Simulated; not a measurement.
# V_Cs in CsHgF3 (Pm-3m), charge +1, part 2 of 3

One charge state (+1) of a vacancy in CsHgF3 (Pm-3m), run in a cell of 40 host atoms with 1 Cs taken out.

Plane-wave PAW DFT, PBEsol; relaxation and single points of a defect supercell at fixed charge in a uniform background.

So far. Step 2 (Relaxing the atoms, PBEsol): After 60 cycles the residual stands at 0.27, against 0.75 at cycle 31 and a least value of 0.092. The cap of 60 cycles in the input ended the loop.

## Step 3: Relaxation

Level of this step: plane-wave PAW DFT, PBEsol; relaxation of all atoms of a defect supercell at fixed charge in a uniform background.

Random displacements of about 0.08 Å break the site symmetry at the start, so that the relaxation can reach a distorted minimum if there is one. Forces are taken at the zone centre alone. The cell holds 1 electron fewer than the neutral one, with a uniform background that keeps it neutral on the whole. The moment is locked at 2 μB to get this spin state; other moments, where tried, are runs of their own.

Run again with a Fermi–Dirac width of 0.01 eV in place of fixed occupations.

qp1_M2.relax_smeared/input.yaml reads:

```yaml
crystal:
  lattice:
    - [9.1429157, 0.0, 0.0]
    - [0.0, 9.1429157, 0.0]
    - [0.0, 0.0, 9.1429157]
  atoms:
    - { symbol: Cs, position: [0.0, 0.0, 0.0] }
    - { symbol: Hg, position: [0.25, 0.25, 0.25] }
    - { symbol: F, position: [0.0, 0.25, 0.25] }
    - { symbol: F, position: [0.25, 0.25, 0.0] }
    - { symbol: F, position: [0.25, 0.0, 0.25] }
    - { symbol: Cs, position: [0.0, 0.0, 0.5] }
    - { symbol: Hg, position: [0.25, 0.25, 0.75] }
    - { symbol: F, position: [0.0, 0.25, 0.75] }
    - { symbol: F, position: [0.25, 0.25, 0.5] }
    - { symbol: F, position: [0.25, 0.0, 0.75] }
    - { symbol: Cs, position: [0.0, 0.5, 0.0] }
    - { symbol: Hg, position: [0.25, 0.75, 0.25] }
    - { symbol: F, position: [0.0, 0.75, 0.25] }
    - { symbol: F, position: [0.25, 0.75, 0.0] }
    - { symbol: F, position: [0.25, 0.5, 0.25] }
    - { symbol: Cs, position: [0.0, 0.5, 0.5] }
    - { symbol: Hg, position: [0.25, 0.75, 0.75] }
    - { symbol: F, position: [0.0, 0.75, 0.75] }
    - { symbol: F, position: [0.25, 0.75, 0.5] }
    - { symbol: F, position: [0.25, 0.5, 0.75] }
    - { symbol: Cs, position: [0.5, 0.0, 0.0] }
    - { symbol: Hg, position: [0.75, 0.25, 0.25] }
    - { symbol: F, position: [0.5, 0.25, 0.25] }
    - { symbol: F, position: [0.75, 0.25, 0.0] }
    - { symbol: F, position: [0.75, 0.0, 0.25] }
    - { symbol: Cs, position: [0.5, 0.0, 0.5] }
    - { symbol: Hg, position: [0.75, 0.25, 0.75] }
    - { symbol: F, position: [0.5, 0.25, 0.75] }
    - { symbol: F, position: [0.75, 0.25, 0.5] }
    - { symbol: F, position: [0.75, 0.0, 0.75] }
    - { symbol: Cs, position: [0.5, 0.5, 0.0] }
    - { symbol: Hg, position: [0.75, 0.75, 0.25] }
    - { symbol: F, position: [0.5, 0.75, 0.25] }
    - { symbol: F, position: [0.75, 0.75, 0.0] }
    - { symbol: F, position: [0.75, 0.5, 0.25] }
    - { symbol: Hg, position: [0.75, 0.75, 0.75] }
    - { symbol: F, position: [0.5, 0.75, 0.75] }
    - { symbol: F, position: [0.75, 0.75, 0.5] }
    - { symbol: F, position: [0.75, 0.5, 0.75] }
  host:
    repeats: [2, 2, 2]
    atoms:
      - { symbol: Cs, position: [0.0, 0.0, 0.0] }
      - { symbol: Hg, position: [0.5, 0.5, 0.5] }
      - { symbol: F, position: [0.0, 0.5, 0.5] }
      - { symbol: F, position: [0.5, 0.5, 0.0] }
      - { symbol: F, position: [0.5, 0.0, 0.5] }
total_charge: 1
basis:
  ecutwfc: 420
  xc_grid: 2
hamiltonian:
  xc: pbesol
kpoints:
  mp_grid: { grid: [1, 1, 1] }
magnetization:
  spin_polarized: true
  initial_magnetization: 2
  spin_locking: { lock_magnetization: hard }
scf:
  occupations: { method: fermi_dirac, width: 0.01 }
  max_iter: 60
output:
  forces: true
  charged_corrections:
    epsilon: 3.33
    static_epsilon: 15.26
    defect_position: [0.5, 0.5, 0.5]
relax:
  f_tol: 0.01
  max_steps: 80
  random_displacement: { amplitude: 0.08, seed: 7925 }
checkpoint:
  write: "../qp1_M2.relax_smeared.run"
  compress: false
  write_wavefunctions: true
  write_every: 100000
```

The run is started by

```console
dft run input.yaml --threads 4 --pin off --max-ram 6594MiB --backend cpu --events-out ev --progress --plain --runs-dir out
```

Numbers of over 12 decimals in the logs are rounded to 6 here.

The program printed:

```text
[...]
Crystal: 39 atoms, lattice volume = 764.283 Å³
Basis set: ecut = 420 eV, 14939 PW (Γ), exchange–correlation on 128×128×128 points (8 copies of the dense FFT grid, shifted against one another)
Bands: 236, of which v1, the nominal top of the filled ones, is band 195 counted from 1 (194 counted from 0)
Symmetry: 1 space group operations
k-points: 1
[...]
Starting moments: Σ|m| = 2 μB on 39 of 39 sites
[...]
SCF iter   1: F=—  HF=-167735.844422 eV  |F-HF|=—  |Δ(HF+E_count)|=         —  Δρ=1.03e-1 (↑9.65e-2 ↓1.03e-1)  dr2=2.72e2  dr2_m=2.93e-1  M=2.000 μB ∫|m|=2.141 μB  β_m=0.30  ethr=3.10e-3  ⟨swp⟩=6.0  Hψ=1770  notcnv=0  defer=46
[...]
SCF iter  34: F=-167667.380626 eV  HF=-167667.380626 eV  |F-HF|=2.00e-7  |Δ(HF+E_count)|=   1.46e-7  Δρ=2.90e-6 (↑1.23e-6 ↓2.90e-6)  dr2=1.34e-7  dr2_m=1.09e-8  M=2.000 μB ∫|m|=2.291 μB  ethr=1.24e-10  ⟨swp⟩=2.0  Hψ=872  notcnv=0
SCF 1 converged in 34 iterations: F = -167667.380626 eV  dr2 = 1.34e-7
[...]
relax step   1: F+E_penalty+E_count = -167667.38062603 eV  Δ(F+E_penalty+E_count) = +0.000e0 eV  max|allowed force component| = 1.165e0 eV/Å  Δτ_max = 0.0000 Å  (34 SCF iters, dr2 threshold 2.50e-6 eV, accepted)
[... the SCF cycles and remarks between the steps are left out from here to the last step ...]
relax step   2: F+E_penalty+E_count = -167668.05346260 eV  Δ(F+E_penalty+E_count) = -6.728e-1 eV  max|allowed force component| = 4.320e-1 eV/Å  Δτ_max = 0.1950 Å  (24 SCF iters, dr2 threshold 8.48e-5 eV, accepted)
relax step   3: F+E_penalty+E_count = -167668.57630046 eV  Δ(F+E_penalty+E_count) = -5.228e-1 eV  max|allowed force component| = 4.547e-1 eV/Å  Δτ_max = 0.2000 Å  (20 SCF iters, dr2 threshold 1.17e-5 eV, accepted)
relax step   4: F+E_penalty+E_count = -167668.73886373 eV  Δ(F+E_penalty+E_count) = -1.626e-1 eV  max|allowed force component| = 2.335e-1 eV/Å  Δτ_max = 0.1672 Å  (14 SCF iters, dr2 threshold 2.85e-5 eV, accepted)
relax step   5: F+E_penalty+E_count = -167668.74645187 eV  Δ(F+E_penalty+E_count) = -7.588e-3 eV  max|allowed force component| = 1.856e-1 eV/Å  Δτ_max = 0.0239 Å  (17 SCF iters, dr2 threshold 1.44e-5 eV, accepted)
relax step   6: F+E_penalty+E_count = -167668.77427573 eV  Δ(F+E_penalty+E_count) = -2.782e-2 eV  max|allowed force component| = 4.224e-2 eV/Å  Δτ_max = 0.1081 Å  (18 SCF iters, dr2 threshold 9.08e-6 eV, accepted)
relax step   7: F+E_penalty+E_count = -167668.77967485 eV  Δ(F+E_penalty+E_count) = -5.399e-3 eV  max|allowed force component| = 1.863e-2 eV/Å  Δτ_max = 0.0568 Å  (19 SCF iters, dr2 threshold 1.11e-7 eV, accepted)
relax step   8: F+E_penalty+E_count = -167668.78022361 eV  Δ(F+E_penalty+E_count) = -5.488e-4 eV  max|allowed force component| = 2.482e-2 eV/Å  Δτ_max = 0.0371 Å  (18 SCF iters, accepted)
relax step   9: F+E_penalty+E_count = -167668.78010939 eV  Δ(F+E_penalty+E_count) = +1.142e-4 eV  max|allowed force component| = 3.372e-2 eV/Å  Δτ_max = 0.0126 Å  (15 SCF iters, dr2 threshold 1.20e-7 eV, rejected (line search))
SCF iter   1: F=—  HF=-167668.780448 eV  |F-HF|=—  |Δ(HF+E_count)|=         —  Δρ=1.20e-3 (↑6.24e-4 ↓1.20e-3)  dr2=1.42e-2  dr2_m=1.47e-3  M=2.000 μB ∫|m|=2.340 μB  β_m=0.30  ethr=1.38e-5  ⟨swp⟩=4.0  Hψ=1098  notcnv=0  defer=66
[...]
SCF iter  15: F=-167668.780691 eV  HF=-167668.780691 eV  |F-HF|=2.18e-9  |Δ(HF+E_count)|=   6.17e-9  Δρ=9.47e-7 (↑7.05e-7 ↓9.47e-7)  dr2=8.05e-9  dr2_m=8.02e-10  M=2.000 μB ∫|m|=2.339 μB  ethr=2.56e-11  ⟨swp⟩=2.0  Hψ=870  notcnv=0
SCF 10 converged in 15 iterations: F = -167668.780691 eV  dr2 = 8.05e-9
relax step  10: F+E_penalty+E_count = -167668.78069081 eV  Δ(F+E_penalty+E_count) = -4.672e-4 eV  max|allowed force component| = 9.081e-3 eV/Å  Δτ_max = 0.0063 Å  (15 SCF iters, accepted)
NSCF: frozen V_eff on 1 k-points
the band table was solved once a step of the walk had ended and its energy, with any forces and stress, was formed, with the checks that follow a solve (1890 applications of the Hamiltonian). They found nothing against the state; [...]
SCF converged after 15 iterations
Stability checked in part: among states of this total moment the steps that led to this state did not find it unstable. No probe was made; neither looks for a lower state of another moment (fixed_total_moment; see scf.lower_state_search)
Magnetization: 2.0000 μB (196.0000 up, 194.0000 down)
Absolute magnetization: 2.3388 μB (∫|ρ↑−ρ↓|, with the PAW one-centre terms)
[...]
Per-site moments (μB) at R_I (Å): [(-0.000470545, 1.336272), (0.090597, 0.890293), (0.052844, 0.898224), [... 36 left out ...]
Free energy (F): -167668.780691 eV
[...]
Internal energy: -167668.772691 eV  (E = F + TS)
E sigma→0 (E₀):  -167668.776691 eV
Entropy (-TS):   -0.008000 eV (-0.205 meV/atom)
Fermi energy:    4.888253 (↑ 5.401319, ↓ 4.888253) eV
[...]
--- Forces (eV/Å), atoms counted from 1 ---
  atom   1  Cs    -0.00052412     0.00055388     0.00105375
  atom   2  Hg    -0.00072581     0.00406115    -0.00050432
  atom   3  F     -0.00739104    -0.00055515     0.00010278
  atom   4  F     -0.00098293    -0.00072017     0.00413298
  atom   5  F      0.00022576    -0.00449167     0.00137720
  atom   6  Cs    -0.00178631    -0.00035888    -0.00024698
  atom   7  Hg     0.00021983     0.00049971    -0.00318297
  atom   8  F      0.00908092    -0.00022803     0.00007175
  atom   9  F      0.00002977    -0.00056846    -0.00345457
  atom  10  F     -0.00121853     0.00425705    -0.00077254
  atom  11  Cs     0.00013566    -0.00048690     0.00021009
  atom  12  Hg     0.00090681    -0.00203086     0.00179888
  atom  13  F      0.00359363    -0.00005661     0.00045962
  atom  14  F     -0.00240691     0.00034114    -0.00364135
  atom  15  F      0.00046209     0.00341590    -0.00001789
  atom  16  Cs    -0.00067985     0.00065455    -0.00042629
  atom  17  Hg     0.00054410    -0.00545517     0.00056884
  atom  18  F     -0.00715754    -0.00028267    -0.00082594
  atom  19  F      0.00192240    -0.00022695     0.00503222
  atom  20  F     -0.00086802     0.00071239     0.00066883
  atom  21  Cs     0.00098877    -0.00012492     0.00018992
  atom  22  Hg    -0.00038160    -0.00013495    -0.00464985
  atom  23  F      0.00881005    -0.00170751     0.00031302
  atom  24  F      0.00110318    -0.00016912     0.00302868
  atom  25  F     -0.00008163     0.00010843     0.00080469
  atom  26  Cs     0.00061276     0.00002353     0.00040616
  atom  27  Hg    -0.00624686    -0.00173668    -0.00076317
  atom  28  F     -0.00229273     0.00040248    -0.00058892
  atom  29  F      0.00083623     0.00119450     0.00488654
  atom  30  F      0.00033394     0.00084069    -0.00102238
  atom  31  Cs     0.00076470     0.00053263    -0.00061163
  atom  32  Hg     0.00172676    -0.00143589    -0.00024294
  atom  33  F     -0.00485025     0.00053563     0.00092523
  atom  34  F      0.00089767     0.00082908     0.00207169
  atom  35  F     -0.00023677     0.00009458    -0.00071374
  atom  36  Hg    -0.00163455    -0.00213451    -0.00133213
  atom  37  F      0.00683619    -0.00080854    -0.00116063
  atom  38  F      0.00053282     0.00248840    -0.00185083
  atom  39  F     -0.00109086     0.00218439    -0.00208422
  max |Σ_I F_I| component: 1.65e-5 eV/Å
--- Charged-cell corrections in eV (Makov–Payne, q = +1.000 e, ε = 15.260) ---
  F (periodic)     = -167668.780691  (uncorrected; the corrections below are reported, never added to it)
  E_corr1          = +0.146416  (monopole, q²α_M/2εL)
  F Makov-Payne    = -167668.634275  (F + E_corr1; no measured alignment; for a localised charge, not one spread in a band: unchecked)
  no potential alignment in this run, which stands beside a crystal: run the host's input off dft write-host-input, and read the two finished runs by dft place-levels (neither reads a slab, a wire or a sheet, whose cell leaves a vacuum)
--- Band table (eV) ---
[...]
--- Relaxed structure (10 steps of the walk, 9 accepted, 0 SCFs on fresh bases) ---
  F+E_penalty+E_count = -167668.78069081 eV   max|allowed force component| = 9.081e-3 eV/Å
  atoms:
    - { symbol: Cs, position: [0.000239, 0.000555, -0.001267] }
    - { symbol: Hg, position: [0.252587, 0.252817, 0.250280] }
    - { symbol: F, position: [0.014437, 0.250175, 0.250379] }
    - { symbol: F, position: [0.250853, 0.250912, -0.027786] }
    - { symbol: F, position: [0.250072, 0.011335, 0.250029] }
    - { symbol: Cs, position: [0.000291, 0.000605, 0.498811] }
    - { symbol: Hg, position: [0.251919, 0.252293, 0.746400] }
    - { symbol: F, position: [-0.014369, 0.250173, 0.747224] }
    - { symbol: F, position: [0.243081, 0.243582, 0.521917] }
    - { symbol: F, position: [0.250216, -0.009761, 0.747490] }
    - { symbol: Cs, position: [0.000291, 0.500659, -0.001151] }
    - { symbol: Hg, position: [0.251861, 0.748984, 0.251180] }
    - { symbol: F, position: [-0.014033, 0.751061, 0.250226] }
    - { symbol: F, position: [0.251058, 0.750327, 0.025380] }
    - { symbol: F, position: [0.239996, 0.491326, 0.237889] }
    - { symbol: Cs, position: [0.000236, 0.500561, 0.498847] }
    - { symbol: Hg, position: [0.252711, 0.748442, 0.747314] }
    - { symbol: F, position: [0.014817, 0.751073, 0.747381] }
    - { symbol: F, position: [0.242855, 0.757738, 0.475630] }
    - { symbol: F, position: [0.240161, 0.509617, 0.759703] }
    - { symbol: Cs, position: [0.500382, 0.000615, -0.001187] }
    - { symbol: Hg, position: [0.748714, 0.252254, 0.251226] }
    - { symbol: F, position: [0.488039, 0.241042, 0.238097] }
    - { symbol: F, position: [0.749827, 0.250833, 0.025158] }
    - { symbol: F, position: [0.750543, -0.009651, 0.250145] }
    - { symbol: Cs, position: [0.500420, 0.000584, 0.498792] }
    - { symbol: Hg, position: [0.748042, 0.252784, 0.747391] }
    - { symbol: F, position: [0.513018, 0.240861, 0.759468] }
    - { symbol: F, position: [0.757364, 0.243441, 0.475883] }
    - { symbol: F, position: [0.750603, 0.010475, 0.747494] }
    - { symbol: Cs, position: [0.500397, 0.500578, -0.001090] }
    - { symbol: Hg, position: [0.747987, 0.748380, 0.250322] }
    - { symbol: F, position: [0.512704, 0.760306, 0.238192] }
    - { symbol: F, position: [0.749831, 0.750412, -0.027485] }
    - { symbol: F, position: [0.760672, 0.509468, 0.237917] }
    - { symbol: Hg, position: [0.748820, 0.748900, 0.746471] }
    - { symbol: F, position: [0.487937, 0.760386, 0.759491] }
    - { symbol: F, position: [0.757553, 0.757305, 0.521762] }
    - { symbol: F, position: [0.760789, 0.491938, 0.760123] }
```

The job ended after 2.2 min (4 threads of Arm Neoverse V2, shared host; peak memory 1.4 GiB; 8.5 min of CPU time).

Step by step:

```csv
step,energy less that of the first step (eV),largest force component (eV/Å)
1,0.0000,1.1646
2,-0.6728,0.4320
3,-1.1957,0.4547
4,-1.3582,0.2335
5,-1.3658,0.1856
6,-1.3937,0.0422
7,-1.3990,0.0186
8,-1.3996,0.0248
9,-1.3995,0.0337
10,-1.4001,0.0091
```

Relaxation step 9 was tried and not accepted.

The atoms that moved most (Å, from the sites as typed, ahead of the random displacement, the mean shift of all atoms taken out):

```csv
atom,dx,dy,dz,length
F4,0.005,0.003,-0.243,0.243
F14,0.007,-0.002,0.243,0.243
F24,-0.005,0.002,0.241,0.241
F34,-0.005,-0.002,-0.241,0.241
F19,-0.068,0.065,-0.212,0.232
F9,-0.066,-0.064,0.211,0.230
F29,0.064,-0.065,-0.210,0.229
F38,0.066,0.061,0.210,0.228
```

The relaxed structure:

```xyz
39
Lattice="9.1429 0.0000 0.0000 0.0000 9.1429 0.0000 0.0000 0.0000 9.1429" Properties=species:S:1:pos:R:3 pbc="T T T"
Cs    0.0022    0.0051   -0.0116
Hg    2.3094    2.3115    2.2883
F     0.1320    2.2873    2.2892
F     2.2935    2.2941   -0.2540
F     2.2864    0.1036    2.2860
Cs    0.0027    0.0055    4.5606
Hg    2.3033    2.3067    6.8243
F    -0.1314    2.2873    6.8318
F     2.2225    2.2270    4.7718
F     2.2877   -0.0892    6.8342
Cs    0.0027    4.5775   -0.0105
Hg    2.3027    6.8479    2.2965
F    -0.1283    6.8669    2.2878
F     2.2954    6.8602    0.2320
F     2.1943    4.4922    2.1750
Cs    0.0022    4.5766    4.5609
Hg    2.3105    6.8429    6.8326
F     0.1355    6.8670    6.8332
F     2.2204    6.9279    4.3486
F     2.1958    4.6594    6.9459
Cs    4.5750    0.0056   -0.0109
Hg    6.8454    2.3063    2.2969
F     4.4621    2.2038    2.1769
F     6.8556    2.2933    0.2300
F     6.8622   -0.0882    2.2871
Cs    4.5753    0.0053    4.5604
Hg    6.8393    2.3112    6.8333
F     4.6905    2.2022    6.9438
F     6.9245    2.2258    4.3510
F     6.8627    0.0958    6.8343
Cs    4.5751    4.5767   -0.0100
Hg    6.8388    6.8424    2.2887
F     4.6876    6.9514    2.1778
F     6.8556    6.8610   -0.2513
F     6.9548    4.6580    2.1753
Hg    6.8464    6.8471    6.8249
F     4.4612    6.9521    6.9440
F     6.9262    6.9240    4.7704
F     6.9558    4.4978    6.9497
```

The largest force component ends at 0.0091 eV/Å, within the tolerance of 0.01 eV/Å. The energy fell by 1.40 eV, counted from the randomly displaced start.

Neighbours of the ideal centre at the end:

```csv
atom,distance (Å)
F9,3.325
F29,3.330
F38,3.335
F19,3.336
F28,3.355
F20,3.360
F37,3.363
F39,3.369
F23,3.369
F15,3.376
F33,3.377
F35,3.381
```

(Part 2 of 3 ends here.)

[Logs are printed without paths, hosts, clocks, repeated set-up lines and the standing remarks that a program may print on its own settings, such as how far it seeks lower states.]

[Hosts, paths, dates, database ids (printed as entryN), source tags and the programs' standing remarks are cut or masked in the printed files.]

[A defect's name tells the site on which it was built; relaxed atoms can leave that site.]

[For some hosts the program warned that the k-mesh of the response run may be too coarse for force constants and the static dielectric constant; such warnings are not shown here.]
